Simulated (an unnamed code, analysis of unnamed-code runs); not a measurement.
**Moving an added electron between Cr sites in VCrO4 (Cmcm)**

Aim: the energy barrier that a trapped electron meets when it moves from one Cr atom to another one nearby in VCrO4 (Cmcm). The model is a cell of 48 host atoms.

Calculated with the unnamed code; plane-wave PAW DFT, PBEsol+U; relaxation of all atoms of a supercell at fixed charge in a uniform background; PAW set soft_1.

## Step 1: Starting point

The cell holds 48 atoms: 8 V, 8 Cr and 32 O. Its edges and angles: a = 10.245 Å, b = 8.210 Å, c = 9.968 Å, α = 67.8°, β = 47.9°, γ = 64.3°. It derives from VCrO4 (space group Cmcm). Nearest the centre at fractional (0.250, 0.750, 0.500): O38 at 1.41 Å, O45 at 1.41 Å, V5 at 2.23 Å, V2 at 2.23 Å, O17 at 2.42 Å, O22 at 2.42 Å, Cr10 at 2.49 Å, Cr12 at 2.49 Å.

Hubbard terms: V d 4.5 eV, Cr d 4.5 eV. They were chosen, not fitted, to curb self-interaction in the shells named, the trial site's among them. The two sites are Cr12 and Cr10. The cell's shortest repeat is 8.2 Å. The host's moments were started antiferromagnetic in the unit cell, high spin; both sites carry the same spin direction.

## Step 2: The cell without the carrier

The neutral cell is relaxed first, from small random displacements, so that bond lengths and moments with the carrier can be set beside those of a relaxed cell without it.

Input file neutral.relax/input.yaml:

```yaml
crystal:
  lattice:
    - [0.0, 8.27410841, 6.04108019]
    - [5.55936973, -2.3e-07, 6.04108051]
    - [5.55936973, 8.27410864, -3.2e-07]
  atoms:
    - { symbol: V, position: [0.05276, 0.69724, 0.30276] }
    - { symbol: V, position: [0.05276, 0.69724, 0.80276] }
    - { symbol: V, position: [0.55276, 0.19724, 0.30276] }
    - { symbol: V, position: [0.55276, 0.19724, 0.80276] }
    - { symbol: V, position: [0.44724, 0.80276, 0.19724] }
    - { symbol: V, position: [0.44724, 0.80276, 0.69724] }
    - { symbol: V, position: [0.94724, 0.30276, 0.19724] }
    - { symbol: V, position: [0.94724, 0.30276, 0.69724] }
    - { symbol: Cr, position: [0.0, 0.0, 0.0], spin: 3.0 }
    - { symbol: Cr, position: [0.0, 0.0, 0.5], spin: 3.0 }
    - { symbol: Cr, position: [0.5, 0.5, 0.0], spin: 3.0 }
    - { symbol: Cr, position: [0.5, 0.5, 0.5], spin: 3.0 }
    - { symbol: Cr, position: [0.25, 0.25, 0.25], spin: -3.0 }
    - { symbol: Cr, position: [0.25, 0.25, 0.75], spin: -3.0 }
    - { symbol: Cr, position: [0.75, 0.75, 0.25], spin: -3.0 }
    - { symbol: Cr, position: [0.75, 0.75, 0.75], spin: -3.0 }
    - { symbol: O, position: [0.253251, 0.996748, 0.268516] }
    - { symbol: O, position: [0.253251, 0.996748, 0.768516] }
    - { symbol: O, position: [0.753251, 0.496748, 0.268516] }
    - { symbol: O, position: [0.753251, 0.496748, 0.768516] }
    - { symbol: O, position: [0.246749, 0.503252, 0.231484] }
    - { symbol: O, position: [0.246749, 0.503252, 0.731484] }
    - { symbol: O, position: [0.746749, 0.003252, 0.231484] }
    - { symbol: O, position: [0.746749, 0.003252, 0.731484] }
    - { symbol: O, position: [0.481485, 0.268516, 0.496748] }
    - { symbol: O, position: [0.481485, 0.268516, 0.996748] }
    - { symbol: O, position: [0.981485, 0.768516, 0.496748] }
    - { symbol: O, position: [0.981485, 0.768516, 0.996748] }
    - { symbol: O, position: [0.018515, 0.231484, 0.003252] }
    - { symbol: O, position: [0.018515, 0.231484, 0.503252] }
    - { symbol: O, position: [0.518515, 0.731484, 0.003252] }
    - { symbol: O, position: [0.518515, 0.731484, 0.503252] }
    - { symbol: O, position: [0.116895, 0.352868, 0.147132] }
    - { symbol: O, position: [0.116895, 0.352868, 0.647132] }
    - { symbol: O, position: [0.616895, 0.852868, 0.147132] }
    - { symbol: O, position: [0.616895, 0.852868, 0.647132] }
    - { symbol: O, position: [0.102868, 0.866895, 0.133105] }
    - { symbol: O, position: [0.102868, 0.866895, 0.633105] }
    - { symbol: O, position: [0.602868, 0.366895, 0.133105] }
    - { symbol: O, position: [0.602868, 0.366895, 0.633105] }
    - { symbol: O, position: [0.383105, 0.147132, 0.352868] }
    - { symbol: O, position: [0.383105, 0.147132, 0.852868] }
    - { symbol: O, position: [0.883105, 0.647132, 0.352868] }
    - { symbol: O, position: [0.883105, 0.647132, 0.852868] }
    - { symbol: O, position: [0.397132, 0.633105, 0.366895] }
    - { symbol: O, position: [0.397132, 0.633105, 0.866895] }
    - { symbol: O, position: [0.897132, 0.133105, 0.366895] }
    - { symbol: O, position: [0.897132, 0.133105, 0.866895] }
basis:
  ecutwfc: 420
  xc_grid: 2
hamiltonian:
  xc: pbesol
  hubbard:
    sites: [{ species: V, l: d, u_eff: 4.5 }, { species: Cr, l: d, u_eff: 4.5 }]
    projectors: ortho-atomic
  pseudopotentials: { kind: paw, paw: { folder: soft_1 }, xc_functional: pbe }
kpoints:
  mp_grid: { grid: [1, 1, 1] }
magnetization:
  spin_polarized: true
  initial_magnetization: 0
  spin_locking: { lock_magnetization: hard }
scf:
  occupations: { method: fermi_dirac, width: 0.01 }
  max_iter: 120
  lower_state_search: "off"
output:
  forces: true
relax:
  f_tol: 0.02
  max_steps: 70
  random_displacement: { amplitude: 0.04, seed: 4494 }
checkpoint:
  write: "../neutral.relax.run"
  compress: false
  write_wavefunctions: true
  write_every: 100000
```

Command:

```bash
$ dft run input.yaml --threads 8 --pin off --max-ram 18841MiB --backend cpu --events-out ev --progress --plain --runs-dir out
```

Numbers of over 12 decimals in the logs are rounded to 6 here.

The program printed:

```text
[... repeated set-up lines and file paths are left out, and long positions are rounded to six places ...]
Engine: dft, aarch64-unknown-linux-gnu
Pseudopotentials: kind: paw
Pseudopotential: V, paw, valence charge 13, recommended cutoff 420 eV (normal), soft_1/V.paw
Pseudopotential: Cr, paw, valence charge 14, recommended cutoff 420 eV (normal), soft_1/Cr.paw
Pseudopotential: O, paw, valence charge 6, recommended cutoff 420 eV (normal), soft_1/O.paw
Functional definition: PBEsol
  exchange = pbesol_x
  correlation = pbesol_c
Crystal: 48 atoms, lattice volume = 555.765 Å³
Basis set: ecut = 420 eV, 10849 PW (Γ), exchange–correlation on 144×120×144 points (8 copies of the dense FFT grid, shifted against one another)
Bands: 252, of which v1, the nominal top of the filled ones, is band 204 counted from 1 (203 counted from 0)
Symmetry: 1 space group operations
k-points: 1
Non-local potential: V, projectors of the file, l = 0: 3, l = 1: 2, l = 2: 3, l = 3: 1
Non-local potential: Cr, projectors of the file, l = 0: 3, l = 1: 2, l = 2: 3, l = 3: 1
Non-local potential: O, projectors of the file, l = 0: 2, l = 1: 2, l = 2: 1
PAW form: soft (Blöchl's): semilocal exchange-correlation on the pseudo side does not see the compensation charge
PAW frozen core: V, regenerated for the run's functional, and the local potential with it (the file was generated under x = pbe(κ = 0.804, μ = 0.219515), c = pbe(β = 0.066725))
PAW frozen core: Cr, regenerated for the run's functional, and the local potential with it (the file was generated under x = pbe(κ = 0.804, μ = 0.219515), c = pbe(β = 0.066725))
[...]
[... 4 atoms left out ...]
  atom  22  O      0.00028793    -0.00022710    -0.00008978
  [... 4 atoms left out ...]
  atom  27  O     -0.00042754    -0.00011366     0.00032151
  [... 4 atoms left out ...]
  atom  32  O      0.00002273    -0.00051675     0.00025883
  [... 5 atoms left out ...]
  atom  38  O      0.00019322    -0.00019252    -0.00008972
  [... 6 atoms left out ...]
  atom  45  O      0.00028606     0.00111606     0.00043282
[...]
max |Σ_I F_I| component: 2.76e-5 eV/Å
--- Band table (eV) ---
  k-point 0 ↑: bands = ["-65.2873", "-65.2872", "-65.2864", "-65.2863", [... 244 left out ...] "12.0785", "12.1031", "12.1966", "12.2022"]
  k-point 0 ↓: bands = ["-65.2874", "-65.2872", "-65.2864", "-65.2862", [... 244 left out ...] "12.0785", "12.1031", "12.1966", "12.2022"]
Occupation matrices written to <dir>
--- Relaxed structure (5 steps of the walk, 5 accepted, 0 SCFs on fresh bases) ---
  F+E_penalty+E_count = -67787.12127540 eV   max|allowed force component| = 1.592e-3 eV/Å
  atoms:
    - { symbol: V, position: [0.052162, 0.697084, 0.303759] }
    - { symbol: V, position: [0.052175, 0.697082, 0.803743] }
[...]
- { symbol: V, position: [0.446553, 0.802683, 0.198149] }
[...]
- { symbol: Cr, position: [-0.000642, -0.000105, 0.500944] }
    [... 1 atom left out ...]
    - { symbol: Cr, position: [0.499370, 0.499884, 0.500934] }
[...]
- { symbol: O, position: [0.252843, 0.996399, 0.269283] }
[...]
- { symbol: O, position: [0.245888, 0.503368, 0.732600] }
[...]
- { symbol: O, position: [0.981012, 0.768235, 0.497470] }
    [... 4 atoms left out ...]
    - { symbol: O, position: [0.517710, 0.731535, 0.504435] }
    [... 5 atoms left out ...]
    - { symbol: O, position: [0.102494, 0.866777, 0.634043] }
    [... 6 atoms left out ...]
    - { symbol: O, position: [0.396223, 0.632979, 0.367840] }
    [... 3 atoms left out ...]
[key lines of the parts left out:]
SCF converged after 7 iterations
Magnetization: 0.0000 μB (204.0000 up, 204.0000 down)
Free energy (F): -67787.121275 eV
Fermi energy:    8.020008 (↑ 8.019996, ↓ 8.020021) eV
```

Wall time 19 s (8 threads of Arm Neoverse V2, shared host); peak memory 1.3 GiB.

The largest displacement from an ideal site is 0.003 Å.

## Step 3: The electron on the first site

The nearest neighbour or neighbours of the site start displaced and the site's starting moment is changed by the carrier's spin, since a carrier doesn't trap itself in the undistorted lattice.

Input file A.relax/input.yaml:

```yaml
crystal:
  lattice:
    - [0.0, 8.27410841, 6.04108019]
    - [5.55936973, -2.3e-07, 6.04108051]
    - [5.55936973, 8.27410864, -3.2e-07]
  atoms:
    - { symbol: V, position: [0.052162, 0.697084, 0.303759] }
    - { symbol: V, position: [0.052175, 0.697082, 0.803743] }
    - { symbol: V, position: [0.552159, 0.197082, 0.30375] }
    - { symbol: V, position: [0.552161, 0.197076, 0.803749] }
    - { symbol: V, position: [0.446553, 0.802683, 0.198149] }
    - { symbol: V, position: [0.446554, 0.802694, 0.698142] }
    - { symbol: V, position: [0.946557, 0.302714, 0.198127] }
    - { symbol: V, position: [0.946557, 0.302707, 0.698135] }
    - { symbol: Cr, position: [-0.000643, -0.000101, 0.000943], spin: 3.0 }
    - { symbol: Cr, position: [-0.000642, -0.000105, 0.500944], spin: 3.0 }
    - { symbol: Cr, position: [0.499355, 0.499882, 0.000943], spin: 3.0 }
    - { symbol: Cr, position: [0.49937, 0.499884, 0.500934], spin: 4.0 }
    - { symbol: Cr, position: [0.249362, 0.249886, 0.250934], spin: -3.0 }
    - { symbol: Cr, position: [0.249367, 0.249882, 0.750938], spin: -3.0 }
    - { symbol: Cr, position: [0.749364, 0.749892, 0.250952], spin: -3.0 }
    - { symbol: Cr, position: [0.749358, 0.749891, 0.750949], spin: -3.0 }
    - { symbol: O, position: [0.252843, 0.996399, 0.269283] }
    - { symbol: O, position: [0.252841, 0.996404, 0.769277] }
    - { symbol: O, position: [0.767996, 0.496331, 0.255325] }
    - { symbol: O, position: [0.752839, 0.496411, 0.769269] }
    - { symbol: O, position: [0.245864, 0.503364, 0.232609] }
    - { symbol: O, position: [0.230736, 0.503456, 0.746543] }
    - { symbol: O, position: [0.745875, 0.003381, 0.232611] }
    - { symbol: O, position: [0.745875, 0.003372, 0.732601] }
    - { symbol: O, position: [0.479911, 0.254278, 0.497366] }
    - { symbol: O, position: [0.481018, 0.268217, 0.997458] }
    - { symbol: O, position: [0.981012, 0.768235, 0.49747] }
    - { symbol: O, position: [0.981022, 0.768234, 0.997456] }
    - { symbol: O, position: [0.017695, 0.231563, 0.004422] }
    - { symbol: O, position: [0.017715, 0.231546, 0.504422] }
    - { symbol: O, position: [0.517687, 0.731543, 0.004441] }
    - { symbol: O, position: [0.518831, 0.745478, 0.504523] }
    - { symbol: O, position: [0.116256, 0.353041, 0.147797] }
    - { symbol: O, position: [0.116246, 0.353034, 0.647827] }
    - { symbol: O, position: [0.616243, 0.853005, 0.147839] }
    - { symbol: O, position: [0.61624, 0.85303, 0.647832] }
    - { symbol: O, position: [0.102484, 0.866774, 0.134055] }
    - { symbol: O, position: [0.102494, 0.866777, 0.634043] }
    - { symbol: O, position: [0.602478, 0.366775, 0.134046] }
    - { symbol: O, position: [0.608841, 0.358601, 0.642205] }
    - { symbol: O, position: [0.382451, 0.146769, 0.354079] }
    - { symbol: O, position: [0.382466, 0.146749, 0.854067] }
    - { symbol: O, position: [0.882459, 0.646758, 0.354099] }
    - { symbol: O, position: [0.882476, 0.646769, 0.854062] }
    - { symbol: O, position: [0.389881, 0.641141, 0.359678] }
    - { symbol: O, position: [0.396239, 0.632999, 0.867836] }
    - { symbol: O, position: [0.896242, 0.133013, 0.367822] }
    - { symbol: O, position: [0.896233, 0.133008, 0.867828] }
total_charge: -1
basis:
  ecutwfc: 420
  xc_grid: 2
hamiltonian:
  xc: pbesol
  hubbard:
    sites: [{ species: V, l: d, u_eff: 4.5 }, { species: Cr, l: d, u_eff: 4.5 }]
    projectors: ortho-atomic
  pseudopotentials: { kind: paw, paw: { folder: soft_1 }, xc_functional: pbe }
kpoints:
  mp_grid: { grid: [1, 1, 1] }
magnetization:
  spin_polarized: true
  initial_magnetization: 1
  spin_locking: { lock_magnetization: hard }
scf:
  occupations: { method: fermi_dirac, width: 0.01 }
  max_iter: 120
  lower_state_search: "off"
output:
  forces: true
relax:
  f_tol: 0.015
  max_steps: 70
  escape_saddle: false
checkpoint:
  write: "../A.relax.run"
  compress: false
  write_wavefunctions: true
  write_every: 100000
```

The program printed:

```text
[...]
Crystal: 48 atoms, lattice volume = 555.765 Å³
Basis set: ecut = 420 eV, 10849 PW (Γ), exchange–correlation on 144×120×144 points (8 copies of the dense FFT grid, shifted against one another)
Bands: 253, of which v1, the nominal top of the filled ones, is band 205 counted from 1 (204 counted from 0)
Symmetry: 1 space group operations
[...]
k-points: 1
[...]
Starting moments: Σ|m| = 25 μB on 8 of 48 sites
[...]
SCF iter   1: F=—  HF=-67767.458979 eV  |F-HF|=—  |Δ(HF+E_count)|=         —  Δρ=3.90e-2 (↑3.90e-2 ↓3.87e-2)  dr2=2.21e1  dr2_m=2.28e0  M=1.000 μB ∫|m|=28.396 μB  β_m=0.30  ethr=3.10e-3  ⟨swp⟩=5.0  Hψ=1610  notcnv=0  defer=23
[...]
SCF iter  14: F=-67777.542776 eV  HF=-67777.542777 eV  |F-HF|=6.45e-7  |Δ(HF+E_count)|=   6.15e-7  Δρ=1.35e-5 (↑1.35e-5 ↓9.04e-6)  dr2=1.87e-6  dr2_m=2.64e-7  M=1.000 μB ∫|m|=26.770 μB  ethr=1.38e-9  ⟨swp⟩=2.0  Hψ=1410  notcnv=0
SCF 1 converged in 14 iterations: F = -67777.542776 eV  dr2 = 1.87e-6
[...]
relax step   1: F+E_penalty+E_count = -67777.54277637 eV  Δ(F+E_penalty+E_count) = +0.000e0 eV  max|allowed force component| = 2.056e0 eV/Å  Δτ_max = 0.0000 Å  (14 SCF iters, dr2 threshold 5.63e-6 eV, accepted)
[...]
relax step   2: F+E_penalty+E_count = -67777.84931762 eV  Δ(F+E_penalty+E_count) = -3.065e-1 eV  max|allowed force component| = 8.305e-1 eV/Å  Δτ_max = 0.0368 Å  (7 SCF iters, dr2 threshold 1.00e-4 eV, accepted)
relax step   3: F+E_penalty+E_count = -67777.85191640 eV  Δ(F+E_penalty+E_count) = -2.599e-3 eV  max|allowed force component| = 1.951e-1 eV/Å  Δτ_max = 0.1444 Å  (15 SCF iters, dr2 threshold 4.31e-5 eV, accepted)
relax step   4: F+E_penalty+E_count = -67777.86931307 eV  Δ(F+E_penalty+E_count) = -1.740e-2 eV  max|allowed force component| = 1.830e-1 eV/Å  Δτ_max = 0.0495 Å  (14 SCF iters, dr2 threshold 2.38e-6 eV, accepted)
relax step   5: F+E_penalty+E_count = -67777.92665042 eV  Δ(F+E_penalty+E_count) = -5.734e-2 eV  max|allowed force component| = 2.011e-1 eV/Å  Δτ_max = 0.0682 Å  (11 SCF iters, dr2 threshold 2.09e-6 eV, accepted)
relax step   6: F+E_penalty+E_count = -67777.72828716 eV  Δ(F+E_penalty+E_count) = +1.984e-1 eV  max|allowed force component| = 9.842e-1 eV/Å  Δτ_max = 0.1961 Å  (9 SCF iters, dr2 threshold 3.56e-5 eV, rejected (line search))
relax step   7: F+E_penalty+E_count = -67777.83038105 eV  Δ(F+E_penalty+E_count) = +9.627e-2 eV  max|allowed force component| = 4.772e-1 eV/Å  Δτ_max = 0.0878 Å  (14 SCF iters, rejected (line search))
relax step   8: F+E_penalty+E_count = -67777.95061440 eV  Δ(F+E_penalty+E_count) = -2.396e-2 eV  max|allowed force component| = 9.784e-2 eV/Å  Δτ_max = 0.0428 Å  (14 SCF iters, accepted)
relax step   9: F+E_penalty+E_count = -67777.93041359 eV  Δ(F+E_penalty+E_count) = +2.020e-2 eV  max|allowed force component| = 1.947e-1 eV/Å  Δτ_max = 0.0654 Å  (9 SCF iters, dr2 threshold 2.27e-6 eV, rejected (line search))
relax step  10: F+E_penalty+E_count = -67777.95528176 eV  Δ(F+E_penalty+E_count) = -4.667e-3 eV  max|allowed force component| = 5.500e-2 eV/Å  Δτ_max = 0.0327 Å  (11 SCF iters, accepted)
relax step  11: F+E_penalty+E_count = -67777.95639470 eV  Δ(F+E_penalty+E_count) = -1.113e-3 eV  max|allowed force component| = 5.885e-2 eV/Å  Δτ_max = 0.0125 Å  (7 SCF iters, dr2 threshold 7.16e-7 eV, accepted)
relax step  12: F+E_penalty+E_count = -67777.95689788 eV  Δ(F+E_penalty+E_count) = -5.032e-4 eV  max|allowed force component| = 1.096e-2 eV/Å  Δτ_max = 0.0062 Å  (7 SCF iters, dr2 threshold 1.09e-6 eV, accepted)
iter 1 solved again at ethr=9.37e-11 eV; its pass at ethr=3.10e-3 eV (dr2=3.83e-7 eV) is discarded
[...]
SCF iter   2: F=-67777.956898 eV  HF=-67777.956898 eV  |F-HF|=2.29e-8  |Δ(HF+E_count)|=   9.18e-9  Δρ=3.13e-6 (↑2.15e-6 ↓3.13e-6)  dr2=4.31e-8  dr2_m=2.47e-8  M=1.000 μB ∫|m|=26.814 μB  ethr=2.44e-11  ⟨swp⟩=2.5  Hψ=1676  notcnv=0
SCF 13 converged in 2 iterations: F = -67777.956898 eV  dr2 = 4.31e-8
relax step  13: F+E_penalty+E_count = -67777.95689817 eV  Δ(F+E_penalty+E_count) = -2.855e-7 eV  max|allowed force component| = 1.102e-2 eV/Å  Δτ_max = 0.0000 Å  (2 SCF iters, accepted)
NSCF: frozen V_eff on 1 k-points
[...]
SCF converged after 2 iterations
Magnetization: 1.0000 μB (205.0000 up, 204.0000 down)
Absolute magnetization: 26.9050 μB (∫|ρ↑−ρ↓|, with the PAW one-centre terms)
[...]
Per-site moments (μB) at R_I (Å): [(0.00402654, 0.681734), (0.010885, 0.684028), (0.010888, 0.684028), [... 45 left out ...]
Free energy (F): -67777.956898 eV
[...]
Internal energy: -67777.956898 eV  (E = F + TS)
E sigma→0 (E₀):  -67777.956898 eV
Fermi energy:    9.042874 (↑ 9.042908, ↓ 8.113333) eV
[...]
--- Forces (eV/Å), atoms counted from 1 ---
  atom   1  V     -0.00001058     0.00069989     0.00514551
  atom   2  V     -0.00140955     0.00071922    -0.00109976
  [... 2 atoms left out ...]
  atom   5  V     -0.00003619     0.00505497     0.00390248
  [... 4 atoms left out ...]
  atom  10  Cr    -0.00000588     0.00004059    -0.00001777
  [... 1 atom left out ...]
  atom  12  Cr     0.00000690     0.00000925    -0.00001849
  [... 4 atoms left out ...]
  atom  17  O      0.00254802    -0.00283582     0.00248224
  [... 4 atoms left out ...]
  atom  22  O      0.00377349    -0.00121678     0.00391604
  [... 4 atoms left out ...]
  atom  27  O      0.00232489    -0.00133621    -0.00050900
  [... 4 atoms left out ...]
  atom  32  O      0.00379480     0.00122417    -0.00392180
  [... 5 atoms left out ...]
  atom  38  O     -0.00039320     0.00127611     0.00460072
  [... 6 atoms left out ...]
  atom  45  O      0.00000267     0.00764751    -0.00997658
  [... 3 atoms left out ...]
  max |Σ_I F_I| component: 2.15e-6 eV/Å
--- Band table (eV) ---
[...]
Occupation matrices written to <dir>
--- Relaxed structure (13 steps of the walk, 10 accepted, 0 SCFs on fresh bases) ---
  F+E_penalty+E_count = -67777.95689817 eV   max|allowed force component| = 1.102e-2 eV/Å
  atoms:
    - { symbol: V, position: [0.053495, 0.697764, 0.303068] }
    - { symbol: V, position: [0.050294, 0.696698, 0.805006] }
    [... 2 atoms left out ...]
    - { symbol: V, position: [0.443397, 0.806758, 0.194075] }
    [... 4 atoms left out ...]
    - { symbol: Cr, position: [-0.000641, -0.000110, 0.500943] }
    [... 1 atom left out ...]
    - { symbol: Cr, position: [0.499360, 0.499890, 0.500943] }
    [... 4 atoms left out ...]
    - { symbol: O, position: [0.249199, 1.001963, 0.267320] }
    [... 4 atoms left out ...]
    - { symbol: O, position: [0.238665, 0.503032, 0.738968] }
    [... 4 atoms left out ...]
    - { symbol: O, position: [0.981787, 0.768065, 0.496835] }
    [... 4 atoms left out ...]
    - { symbol: O, position: [0.518887, 0.737914, 0.504086] }
    [... 5 atoms left out ...]
    - { symbol: O, position: [0.104500, 0.864976, 0.632509] }
    [... 6 atoms left out ...]
    - { symbol: O, position: [0.379205, 0.641165, 0.359667] }
    [... 3 atoms left out ...]
```

The job ended after 56 s (8 threads; peak memory 1.3 GiB; 6.8 min of CPU time).

The steps of the relaxation:

```csv
step,energy less that of the first step (eV),largest force component (eV/Å)
1,0.0000,2.0557
2,-0.3065,0.8305
3,-0.3091,0.1951
4,-0.3265,0.1830
5,-0.3839,0.2011
6,-0.1855,0.9842
7,-0.2876,0.4772
8,-0.4078,0.0978
9,-0.3876,0.1947
10,-0.4125,0.0550
11,-0.4136,0.0588
12,-0.4141,0.0110
13,-0.4141,0.0110
```

Relaxation steps 6, 7, 9 were tried and not accepted.

The atoms that moved most (Å):

```csv
atom,dx,dy,dz,length
O40,0.000,0.088,0.065,0.109
O45,0.000,-0.088,-0.064,0.109
O19,0.045,-0.003,-0.045,0.064
O25,0.045,0.003,0.045,0.064
O32,-0.044,-0.003,-0.045,0.064
O22,-0.044,0.003,0.045,0.064
V5,0.000,-0.060,0.006,0.060
V4,0.000,0.060,-0.005,0.060
```

The moves above count from the input, in which the site's nearest neighbours were already displaced; the distances below compare with the cell without the carrier.

Distances from Cr12 without and with the electron:

```csv
atom,without (Å),with (Å)
O45,1.96,2.17
O40,1.96,2.17
O19,2.01,2.06
O32,2.01,2.06
O25,2.01,2.06
O22,2.01,2.06
```

The largest changes of the moments are 0.60 μB on Cr12, 0.08 μB on V4 and 0.08 μB on V5. The largest part sits on the chosen site.

(Part 1 of 2 ends here.)

[Logs are printed without paths, hosts, clocks, repeated set-up lines and the standing remarks that a program may print on its own settings, such as how far it seeks lower states.]

[Hosts, paths, dates, database ids (printed as entryN), source tags and the programs' standing remarks are cut or masked in the printed files.]
